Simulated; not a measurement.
# LiHO: complex band structure

Aim: the decay constants that govern tunnelling through LiHO.

Calculated with an electronic-structure code; PBE DFT, plane waves, PAW files, in the first sound run; inputs show where later runs differ.

Report form: the programs' logs are mostly left out.

## (1) The starting structure

The structure is orthorhombic, space group Aem2 (No. 39). The conventional cell has a = 4.556 Å, b = 5.046 Å, c = 5.027 Å, α = 90.00°, β = 90.00°, γ = 90.00°. Li has 4 O at 1.97 to 1.99 Å nearest. H has 1 O at 0.96 Å nearest. O has 1 H at 0.96 Å and 4 Li at 1.97 to 1.99 Å nearest. Farther neighbours and most contacts between anions are not listed.

## (2) The bulk crystal and its band edges

The energy window and the wavevectors of the next steps follow from the band edges, so these are searched first, off the mesh as well.

input.yaml

```yaml
crystal:
  lattice:
    - [4.556129, 0.0, 0.0]
    - [0.0, 2.522808, 2.513497]
    - [0.0, -2.522808, 2.513497]
  atoms:
    - { symbol: Li, position: [0.5, 0.460073, 0.460073] }
    - { symbol: Li, position: [0.5, 0.960073, 0.960073] }
    - { symbol: H, position: [0.103061, 0.420442, 0.920442] }
    - { symbol: H, position: [0.896939, 0.920442, 0.420442] }
    - { symbol: O, position: [0.310161, 0.458342, 0.958342] }
    - { symbol: O, position: [0.689839, 0.958342, 0.458342] }
kpoints:
  mp_grid: { grid: [5, 6, 6] }
  band_path: { path: [VBM, CBM], npoints: 30 }
scf:
  occupations: { method: fixed }
hamiltonian:
  xc: pbe
output:
  eigenvalues: true
```

Launch:

```console
$ dft run input.yaml --threads 2 --pin off --max-ram 4096MiB --backend cpu --events-out ev --progress --plain --runs-dir out
```

The job ended after 12 s (2 threads of Arm Neoverse N1, shared host; peak memory 0.31 GiB).

This step gave:

```
free energy         : -1580.3677 eV
Fermi energy        : -0.3537 eV
gap on the k-mesh   : 4.083 eV
gap on path         : 4.083 eV, by band count; negative where bands overlap
direct gap on path  : 4.083 eV
edge places on path : 0, 0 1/A along the path
```

Levels at VBM (eV): -4.77, -3.69, -1.28, -1.23, -0.02, 0.00, 4.08, 6.88.

The searched edges give 4.08 eV, as on the mesh.

## (3) Complex bands, plane (100), k-mesh 6×6×5

This step: PBE DFT, plane waves, PAW files; complex bands by layer matching along the plane's normal.

The same crystal is laid in a cell whose first two vectors span the (100) plane (indices of the standard conventional cell, whose axes can be ordered otherwise than in the bulk input). At fixed energy and wavevector in the plane the solver finds all kz, real and complex. A few wavevectors are listed, (0, 0) and (0.5, 0) in units of the plane's reciprocal vectors; the slowest state needn't be among them.

input.yaml

```yaml
crystal:
  lattice:
    - [3.5612115037, 0.0, 0.0]
    - [-0.01316772, 3.5611871595, 0.0]
    - [0.0, 0.0, 4.556129]
  atoms:
    - { symbol: Li, position: [0.539927, 0.539927, 0.5] }
    - { symbol: Li, position: [0.039927, 0.039927, 0.5] }
    - { symbol: H, position: [0.579558, 0.079558, 0.103061] }
    - { symbol: H, position: [0.079558, 0.579558, 0.896939] }
    - { symbol: O, position: [0.541658, 0.041658, 0.310161] }
    - { symbol: O, position: [0.041658, 0.541658, 0.689839] }
kpoints:
  mp_grid: { grid: [6, 6, 5] }
scf:
  occupations: { method: fixed }
hamiltonian:
  xc: pbe
output:
  eigenvalues: true
  transmission:
    leads: [[0, 0]]
    kpoints: [[0.0, 0.0], [0.5, 0.0]]
    e_range: [-1.0, 5.08]
    de: 0.12
```

Run time: 10 s. Hardware: 2 threads; peak memory 0.34 GiB.

Numbers from this step:

```
level to which the leads are filled                       : 2.041 eV from the Fermi level
decay constant at the filling level, zone centre          : 0.5138 Å⁻¹
decay constant at the filling level, slowest listed point : 0.5138 Å⁻¹
```

K parallel (0, 0); values up to 1.5 1/Å, a degenerate pair printed once or twice; energies at which all values exceed this have no row. Im kz of the slowest decaying states against energy, zero at the highest filled level on the SCF mesh:

| energy (eV) | decay 1 (Å⁻¹) | decay 2 (Å⁻¹) | decay 3 (Å⁻¹) | decay 4 (Å⁻¹) |
| --- | --- | --- | --- | --- |
| -1.00 | 0.314 | 0.359 | 0.527 | 0.909 |
| -0.76 | 0.416 | 0.442 | 0.557 | 0.903 |
| -0.40 | 0.370 | 0.378 | 0.574 | 0.894 |
| -0.04 | 0.572 | 0.883 | - | - |
| 0.20 | 0.456 | 0.528 | 0.874 | - |
| 0.44 | 0.606 | 0.627 | 0.866 | - |
| 0.80 | 0.591 | 0.760 | 0.783 | 0.852 |
| 1.16 | 0.570 | 0.829 | 0.881 | 0.894 |
| 1.40 | 0.556 | 0.820 | 0.938 | 0.956 |
| 1.64 | 0.541 | 0.808 | 0.992 | 1.01 |
| 2.00 | 0.514 | 0.788 | 1.07 | 1.09 |
| 2.36 | 0.481 | 0.766 | 1.14 | 1.17 |
| 2.60 | 0.456 | 0.750 | 1.19 | 1.24 |
| 2.84 | 0.426 | 0.734 | 1.27 | 1.35 |
| 3.20 | 0.371 | 0.707 | 1.34 | 1.35 |
| 3.56 | 0.296 | 0.678 | 1.34 | 1.34 |
| 3.80 | 0.223 | 0.657 | 1.33 | 1.34 |
| 4.04 | 0.0887 | 0.635 | 1.33 | 1.34 |
| 4.40 | 0.599 | 1.32 | 1.33 | 1.39 |
| 4.76 | 0.559 | 1.31 | 1.32 | 1.36 |
| 5.00 | 0.530 | 1.30 | 1.31 | 1.34 |

K parallel (0.5, 0); values up to 1.5 1/Å, a degenerate pair printed once or twice; energies at which all values exceed this have no row. Im kz of the slowest decaying states against energy, zero at the highest filled level on the SCF mesh:

| energy (eV) | decay 1 (Å⁻¹) | decay 2 (Å⁻¹) | decay 3 (Å⁻¹) | decay 4 (Å⁻¹) |
| --- | --- | --- | --- | --- |
| -1.000 | 0.996 | - | - | - |
| -0.520 | 0.652 | 0.652 | - | - |
| -0.040 | 0.611 | 0.611 | 1.00 | 1.42 |
| 0.440 | 0.732 | 1.11 | 1.34 | - |
| 1.040 | 0.839 | 0.839 | 1.17 | 1.24 |
| 1.520 | 0.903 | 1.16 | 1.20 | - |
| 2.000 | 0.949 | 1.08 | 1.21 | - |
| 2.480 | 0.979 | 1.01 | 1.01 | 1.22 |
| 2.960 | 0.947 | 0.947 | 0.993 | 1.22 |
| 3.440 | 0.888 | 0.995 | 1.22 | - |
| 4.040 | 0.815 | 0.984 | 1.20 | - |
| 4.520 | 0.756 | 0.965 | 1.19 | - |
| 5.000 | 0.693 | 0.693 | 0.939 | 1.18 |

At the listed wavevectors the last open channel is at -0.04 eV and the next at +4.16 eV on the grid. At +2.00 eV, the grid energy nearest the filling level (the middle of the gap on the SCF mesh), the slowest state at the listed wavevectors decays with κ = 0.514 Å⁻¹, its amplitude falling by e over 1.9 Å. Through 1 nm of this crystal that state's transmission falls by exp(−2 × 0.514 Å⁻¹ × 10 Å) = 3.4e-5.

## (4) Decay over the two-dimensional zone, plane (100), k-mesh 6×6×5

The listed points could miss the slowest state, so one energy near mid-gap is solved on a mesh of 12×12.

input.yaml: that of step 3 with these lines changed.

```diff
@@ -20,6 +20,2 @@
   eigenvalues: true
-  transmission:
-    leads: [[0, 0]]
-    kpoints: [[0.0, 0.0], [0.5, 0.0]]
-    e_range: [-1.0, 5.08]
-    de: 0.12
+  transmission: { leads: [[0, 0]], kmesh: [12, 12], e_range: [2.04, 2.05], de: 0.05 }
```

Run time: 19 s. Hardware: 2 threads; peak memory 0.34 GiB; 32 s of CPU time.

Numbers from this step:

| Item | Value |
| --- | --- |
| least decay constant on the mesh | 0.5105 Å⁻¹ |

Slowest decay constant (1/Å; 0 where a channel is open) over k1 and k2. At 2.0400 eV from the Fermi level.

Ten even steps from '_' (0.51) to '@' (1.07):
```
----==**##%%##@@##**==--
++==--==**######**======
****====++******++====**
%%##**++----------++**##
@@%%##**--..__..--**##@@
######**--______--**####
@@@@##**--..__..--**##%%
%%##**++----------++**##
****====++******++====**
++======**######**==--==
----==**##@@##%%##**==--
----++**%%@@##@@%%**++--
```
Columns: k1 (b1) from -0.5 to 0.417; rows upwards: k2 (b2) from -0.5 to 0.417.

The least value on the mesh is 0.510 Å⁻¹ at +2.04 eV. At that energy the listed points give about 0.510 Å⁻¹ by interpolation, so the mesh holds no clearly slower state.

## (5) Decaying states in the gap, plane (001), k-mesh 5×9×9

The same for the (001) plane, at (0, 0) and (0.5, 0), to see how the decay depends on direction.

input.yaml

```yaml
crystal:
  lattice:
    - [4.556129, 0.0, 0.0]
    - [0.0, 5.045616, 0.0]
    - [0.0, 2.522808, 2.513497]
  atoms:
    - { symbol: Li, position: [0.5, 0.539927, 0.920146] }
    - { symbol: Li, position: [0.5, 0.039927, 0.920146] }
    - { symbol: H, position: [0.896939, 0.579558, 0.340884] }
    - { symbol: H, position: [0.103061, 0.079558, 0.340884] }
    - { symbol: O, position: [0.689839, 0.541658, 0.416684] }
    - { symbol: O, position: [0.310161, 0.041658, 0.416684] }
kpoints:
  mp_grid: { grid: [5, 9, 9] }
scf:
  occupations: { method: fixed }
hamiltonian:
  xc: pbe
output:
  eigenvalues: true
  transmission:
    leads: [[0, 0]]
    kpoints: [[0.0, 0.0], [0.5, 0.0]]
    e_range: [-1.0, 5.08]
    de: 0.12
```

Wall time 38 s (2 threads); peak memory 0.5 GiB.

This step gave:

```
free energy                                               : -1580.3678 eV
decay constant at the filling level, zone centre          : 0.4351 Å⁻¹
decay constant at the filling level, slowest listed point : 0.4351 Å⁻¹
```

K parallel (0, 0); values up to 1.5 1/Å, a degenerate pair printed once or twice; energies at which all values exceed this have no row. Im kz of the slowest decaying states against energy, zero at the highest filled level on the SCF mesh:

| energy (eV) | decay 1 (Å⁻¹) | decay 2 (Å⁻¹) | decay 3 (Å⁻¹) | decay 4 (Å⁻¹) |
| --- | --- | --- | --- | --- |
| -1.00 | 0.775 | 0.842 | 1.01 | 1.06 |
| -0.76 | 0.616 | 0.868 | 1.07 | 1.10 |
| -0.52 | 0.324 | 0.888 | 1.07 | 1.16 |
| -0.28 | 0.266 | 0.904 | 1.08 | 1.19 |
| -0.04 | 0.387 | 0.917 | 1.08 | 1.22 |
| 0.20 | 0.225 | 0.458 | 0.503 | 0.927 |
| 0.44 | 0.306 | 0.505 | 0.703 | 0.934 |
| 0.68 | 0.356 | 0.538 | 0.835 | 0.940 |
| 0.92 | 0.390 | 0.562 | 0.939 | 0.943 |
| 1.16 | 0.413 | 0.580 | 0.946 | 1.03 |
| 1.40 | 0.427 | 0.593 | 0.926 | 0.968 |
| 1.64 | 0.435 | 0.601 | 0.881 | 1.01 |
| 1.88 | 0.436 | 0.606 | 0.854 | 1.04 |
| 2.12 | 0.433 | 0.609 | 0.832 | 1.05 |
| 2.36 | 0.424 | 0.608 | 0.812 | 1.04 |
| 2.60 | 0.410 | 0.606 | 0.793 | 1.03 |
| 2.84 | 0.390 | 0.601 | 0.773 | 1.02 |
| 3.08 | 0.363 | 0.594 | 0.753 | 1.01 |
| 3.32 | 0.328 | 0.586 | 0.733 | 1.01 |
| 3.56 | 0.280 | 0.575 | 0.712 | 0.995 |
| 3.80 | 0.213 | 0.563 | 0.691 | 0.985 |
| 4.04 | 0.0851 | 0.549 | 0.668 | 0.974 |
| 4.28 | 0.532 | 0.644 | 0.963 | 1.11 |
| 4.52 | 0.514 | 0.618 | 0.951 | 1.12 |
| 4.76 | 0.492 | 0.591 | 0.939 | 1.12 |
| 5.00 | 0.468 | 0.561 | 0.926 | 1.12 |

K parallel (0.5, 0); values up to 1.5 1/Å, a degenerate pair printed once or twice; energies at which all values exceed this have no row. Table of Im kz of the slowest decaying states by energy, zero at the highest filled level on the SCF mesh:

| energy (eV) | decay 1 (Å⁻¹) | decay 2 (Å⁻¹) | decay 3 (Å⁻¹) | decay 4 (Å⁻¹) |
| --- | --- | --- | --- | --- |
| -1.000 | 0.338 | 0.410 | 0.961 | 1.25 |
| -0.520 | 0.489 | 1.23 | 1.25 | 1.40 |
| -0.040 | 0.304 | 0.328 | 0.668 | 1.21 |
| 0.440 | 0.572 | 0.650 | 0.769 | 1.20 |
| 1.040 | 0.703 | 0.851 | 0.853 | 1.18 |
| 1.520 | 0.752 | 0.900 | 0.968 | 1.13 |
| 2.000 | 0.775 | 0.936 | 1.08 | 1.08 |
| 2.480 | 0.784 | 0.967 | 1.03 | 1.10 |
| 2.960 | 0.783 | 0.975 | 0.994 | 1.00 |
| 3.440 | 0.775 | 0.816 | 0.955 | 1.05 |
| 4.040 | 0.627 | 0.755 | 0.908 | 1.08 |
| 4.520 | 0.468 | 0.734 | 0.870 | 1.09 |
| 5.000 | 0.249 | 0.706 | 0.830 | 1.09 |

At the listed wavevectors the last open channel is at -0.04 eV and the next at +4.16 eV on the grid. At +2.00 eV, the grid energy nearest the filling level (the middle of the gap on the SCF mesh), the slowest state at the listed wavevectors decays with κ = 0.435 Å⁻¹, its amplitude falling by e over 2.3 Å; the first such run, plane (100), gave 0.514 Å⁻¹.

## (6) Decay over the two-dimensional zone, plane (001), k-mesh 5×9×9

The listed points could miss the slowest state, so one energy near mid-gap is solved on a mesh of 12×14.

input.yaml: that of step 5 with these lines changed.

```diff
@@ -20,6 +20,2 @@
   eigenvalues: true
-  transmission:
-    leads: [[0, 0]]
-    kpoints: [[0.0, 0.0], [0.5, 0.0]]
-    e_range: [-1.0, 5.08]
-    de: 0.12
+  transmission: { leads: [[0, 0]], kmesh: [12, 14], e_range: [2.04, 2.05], de: 0.05 }
```

Run time: 74 s. Hardware: 2 threads; peak memory 0.49 GiB.

This step gave:

```
least decay constant on the mesh : 0.4345 Å⁻¹
```

Slowest decay constant (1/Å; 0 where a channel is open) over k1 and k2. At 2.0400 eV from the Fermi level.

Values, 14 rows by 12 columns:
```
0.958 0.934 0.903 0.803 0.651 0.593 0.575 0.593 0.651 0.803 0.903 0.934
0.940 0.911 0.873 0.750 0.622 0.567 0.550 0.567 0.622 0.750 0.873 0.911
0.930 0.902 0.858 0.690 0.587 0.536 0.521 0.536 0.587 0.690 0.858 0.902
0.927 0.909 0.821 0.638 0.551 0.504 0.489 0.504 0.551 0.638 0.821 0.909
0.928 0.843 0.716 0.599 0.520 0.476 0.461 0.476 0.520 0.599 0.716 0.843
0.798 0.766 0.676 0.575 0.500 0.456 0.442 0.456 0.500 0.575 0.676 0.766
0.777 0.748 0.664 0.566 0.493 0.449 0.434 0.449 0.493 0.566 0.664 0.748
0.798 0.766 0.676 0.575 0.500 0.456 0.442 0.456 0.500 0.575 0.676 0.766
0.928 0.843 0.716 0.599 0.520 0.476 0.461 0.476 0.520 0.599 0.716 0.843
0.927 0.909 0.821 0.638 0.551 0.504 0.489 0.504 0.551 0.638 0.821 0.909
0.930 0.902 0.858 0.690 0.587 0.536 0.521 0.536 0.587 0.690 0.858 0.902
0.940 0.911 0.873 0.750 0.622 0.567 0.550 0.567 0.622 0.750 0.873 0.911
0.958 0.934 0.903 0.803 0.651 0.593 0.575 0.593 0.651 0.803 0.903 0.934
0.983 0.969 0.947 0.825 0.672 0.611 0.592 0.611 0.672 0.825 0.947 0.969
```
Columns: k1 (b1) from -0.5 to 0.417; rows upwards: k2 (b2) from -0.5 to 0.429.

The least value on the mesh is 0.434 Å⁻¹ at +2.04 eV. At that energy the listed points give about 0.434 Å⁻¹ by interpolation, so the mesh holds no clearly slower state.

## (7) Band edges at another level

Against step 2, at the same geometry, the functional changes.

Total energies of two functionals don't compare.

This step: LDA DFT, plane waves, PAW files.

The edges again with LDA, at the same atoms.

input.yaml

```yaml
crystal:
  lattice:
    - [4.556129, 0.0, 0.0]
    - [0.0, 2.522808, 2.513497]
    - [0.0, -2.522808, 2.513497]
  atoms:
    - { symbol: Li, position: [0.5, 0.460073, 0.460073] }
    - { symbol: Li, position: [0.5, 0.960073, 0.960073] }
    - { symbol: H, position: [0.103061, 0.420442, 0.920442] }
    - { symbol: H, position: [0.896939, 0.920442, 0.420442] }
    - { symbol: O, position: [0.310161, 0.458342, 0.958342] }
    - { symbol: O, position: [0.689839, 0.958342, 0.458342] }
kpoints:
  mp_grid: { grid: [5, 6, 6] }
  band_path: { path: [VBM, CBM], npoints: 30 }
scf:
  occupations: { method: fixed }
hamiltonian:
  xc: lda
output:
  eigenvalues: true
```

Wall time 20 s (2 threads); peak memory 0.31 GiB; 19 s of CPU time.

Numbers from this step:

```yaml
free_energy: -1549.4102 eV
fermi_energy: -0.6909 eV
gap_on_the_k_mesh: 3.798 eV
gap_on_path: 3.798 eV, by band count; negative where bands overlap
direct_gap_on_path: 3.798 eV
```

Levels at VBM (eV): -4.70, -3.58, -1.33, -1.27, -0.02, 0.00, 3.80, 6.54.

The searched edges give 3.80 eV, as on the mesh.

Between step 2 and this run (LDA) the value for the gap on the k-mesh moves from 4.08 eV to 3.80 eV.

## (8) Complex bands at another level

This step: LDA DFT, plane waves, PAW files; complex bands by layer matching along the plane's normal.

The complex bands at that level, over its own gap, at (0, 0) and (0.5, 0).

input.yaml

```yaml
crystal:
  lattice:
    - [3.5612115037, 0.0, 0.0]
    - [-0.01316772, 3.5611871595, 0.0]
    - [0.0, 0.0, 4.556129]
  atoms:
    - { symbol: Li, position: [0.539927, 0.539927, 0.5] }
    - { symbol: Li, position: [0.039927, 0.039927, 0.5] }
    - { symbol: H, position: [0.579558, 0.079558, 0.103061] }
    - { symbol: H, position: [0.079558, 0.579558, 0.896939] }
    - { symbol: O, position: [0.541658, 0.041658, 0.310161] }
    - { symbol: O, position: [0.041658, 0.541658, 0.689839] }
kpoints:
  mp_grid: { grid: [6, 6, 5] }
scf:
  occupations: { method: fixed }
hamiltonian:
  xc: lda
output:
  eigenvalues: true
  transmission:
    leads: [[0, 0]]
    kpoints: [[0.0, 0.0], [0.5, 0.0]]
    e_range: [-1.0, 4.8]
    de: 0.12
```

Wall time 17 s (2 threads); peak memory 0.34 GiB; 18 s of CPU time.

This step gave:

```yaml
level_to_which_the_leads_are_filled: 1.899 eV from the Fermi level
decay_constant_at_the_filling_level_zone_centre: 0.4959 Å⁻¹
decay_constant_at_the_filling_level_slowest_listed_point: 0.4959 Å⁻¹
```

K parallel (0, 0); values up to 1.5 1/Å, a degenerate pair printed once or twice; energies at which all values exceed this have no row. Im kz of the slowest decaying states against energy, zero at the highest filled level on the SCF mesh:

| energy (eV) | decay 1 (Å⁻¹) | decay 2 (Å⁻¹) | decay 3 (Å⁻¹) | decay 4 (Å⁻¹) |
| --- | --- | --- | --- | --- |
| -1.00 | 0.340 | 0.382 | 0.513 | 0.888 |
| -0.76 | 0.418 | 0.443 | 0.539 | 0.883 |
| -0.52 | 0.403 | 0.416 | 0.552 | 0.876 |
| -0.28 | 0.271 | 0.273 | 0.556 | 0.869 |
| -0.04 | 0.551 | 0.862 | - | - |
| 0.20 | 0.448 | 0.514 | 0.853 | - |
| 0.44 | 0.591 | 0.616 | 0.844 | - |
| 0.56 | 0.618 | 0.676 | 0.839 | - |
| 0.80 | 0.569 | 0.748 | 0.771 | 0.831 |
| 1.04 | 0.554 | 0.807 | 0.840 | 0.848 |
| 1.28 | 0.539 | 0.802 | 0.897 | 0.913 |
| 1.52 | 0.524 | 0.790 | 0.953 | 0.971 |
| 1.76 | 0.506 | 0.777 | 1.00 | 1.03 |
| 2.00 | 0.485 | 0.762 | 1.05 | 1.08 |
| 2.24 | 0.462 | 0.747 | 1.10 | 1.13 |
| 2.48 | 0.434 | 0.731 | 1.15 | 1.19 |
| 2.72 | 0.402 | 0.714 | 1.22 | 1.30 |
| 2.96 | 0.363 | 0.696 | 1.32 | 1.33 |
| 3.20 | 0.315 | 0.676 | 1.32 | 1.33 |
| 3.32 | 0.285 | 0.666 | 1.32 | 1.33 |
| 3.56 | 0.207 | 0.645 | 1.32 | 1.32 |
| 3.80 | 0.622 | 1.31 | 1.32 | 1.39 |
| 4.04 | 0.598 | 1.31 | 1.32 | 1.37 |
| 4.28 | 0.572 | 1.30 | 1.31 | 1.36 |
| 4.52 | 0.544 | 1.30 | 1.30 | 1.34 |
| 4.76 | 0.514 | 1.29 | 1.30 | 1.31 |

K parallel (0.5, 0); values up to 1.5 1/Å, a degenerate pair printed once or twice; energies at which all values exceed this have no row. Table of Im kz of the slowest decaying states by energy, zero at the highest filled level on the SCF mesh:

| energy (eV) | decay 1 (Å⁻¹) | decay 2 (Å⁻¹) | decay 3 (Å⁻¹) | decay 4 (Å⁻¹) |
| --- | --- | --- | --- | --- |
| -1.000 | 0.967 | - | - | - |
| -0.520 | 0.183 | 0.183 | 0.664 | 1.50 |
| -0.040 | 0.603 | 0.603 | 0.990 | 1.42 |
| 0.440 | 0.721 | 0.721 | 1.09 | 1.33 |
| 1.040 | 0.826 | 1.16 | 1.23 | - |
| 1.520 | 0.889 | 1.14 | 1.18 | - |
| 2.000 | 0.933 | 1.06 | 1.20 | - |
| 2.480 | 0.961 | 0.993 | 1.20 | - |
| 2.960 | 0.929 | 0.973 | 1.20 | 1.20 |
| 3.440 | 0.868 | 0.972 | 1.19 | - |
| 4.040 | 0.793 | 0.793 | 0.957 | 1.18 |
| 4.520 | 0.732 | 0.935 | 1.17 | - |

At the listed wavevectors the last open channel is at -0.04 eV and the next at +3.80 eV on the grid. At +1.88 eV, the grid energy nearest the filling level (the middle of the gap on the SCF mesh), the slowest state at the listed wavevectors decays with κ = 0.496 Å⁻¹, its amplitude falling by e over 2.0 Å; the first such run, plane (100), gave 0.514 Å⁻¹.

## (9) A repeat with changed settings

This step: PBE DFT, plane waves, PAW files; complex bands by layer matching along the plane's normal; changed: output.transmission.kpoints = null, output.transmission.kmesh = [8, 8, 1], scf.max_iter = 80.

This run repeats an earlier one, its twin (the complex run, plane (100)), with three settings changed (output.transmission.kpoints, scf.max_iter, output.transmission.kmesh; files written aside). The setting was drawn as a possible misstep, on purpose. Where the input is shown as a difference, that is against the step before, not the twin.

input.yaml: that of step 8 with these lines changed.

```diff
@@ -16,4 +16,5 @@
   occupations: { method: fixed }
+  max_iter: 80
 hamiltonian:
-  xc: lda
+  xc: pbe
 output:
@@ -22,4 +23,4 @@
     leads: [[0, 0]]
-    kpoints: [[0.0, 0.0], [0.5, 0.0]]
-    e_range: [-1.0, 4.8]
+    e_range: [-1.0, 5.08]
     de: 0.12
+    kmesh: [8, 8, 1]
```

It took 0.03 s on 2 threads; peak memory 0.04 GiB.

The program refused the input before any cycle.

The program's message: “Error: YAML parse error: error: line 26 column 5: invalid length 3, expected a tuple of size 2”

The change that led to it: output.transmission.kpoints = null and output.transmission.kmesh = [8, 8, 1].

## (10) Results

| Item | Value |
| --- | --- |
| band gap | 4.08 eV |
| least decay constant at mid-gap, normal to (100) | 0.514 Å⁻¹ |
| least decay constant at mid-gap, normal to (001) | 0.435 Å⁻¹ |
| least decay constant on a mesh, normal to (100) | 0.510 Å⁻¹ |
| least decay constant on a mesh, normal to (001) | 0.434 Å⁻¹ |
| least decay constant, LDA | 0.496 Å⁻¹ |

**Reading.** With PBE, the slowest decay at the wavevectors tried is κ = 0.435 Å⁻¹, normal to (001). Through such a film the transmission near mid-gap falls as exp(−2κd), a factor of ten every 2.6 Å. The decay depends on direction: 1.2 times faster normal to (100). A free electron under a barrier of half the gap would need a mass of 0.35 mₑ to decay at this rate. With LDA the gap goes from 4.08 to 3.80 eV and the decay constant, over the first 2 listed wavevectors, from 0.514 to 0.496 Å⁻¹. A semilocal functional narrows gaps, so real decay constants are likely larger.

[Logs are printed without paths, hosts, clocks, repeated set-up lines and the standing remarks that a program may print on its own settings, such as how far it seeks lower states.]

[Hosts, paths, dates, database ids (printed as entryN), source tags and the programs' standing remarks are cut or masked in the printed files.]
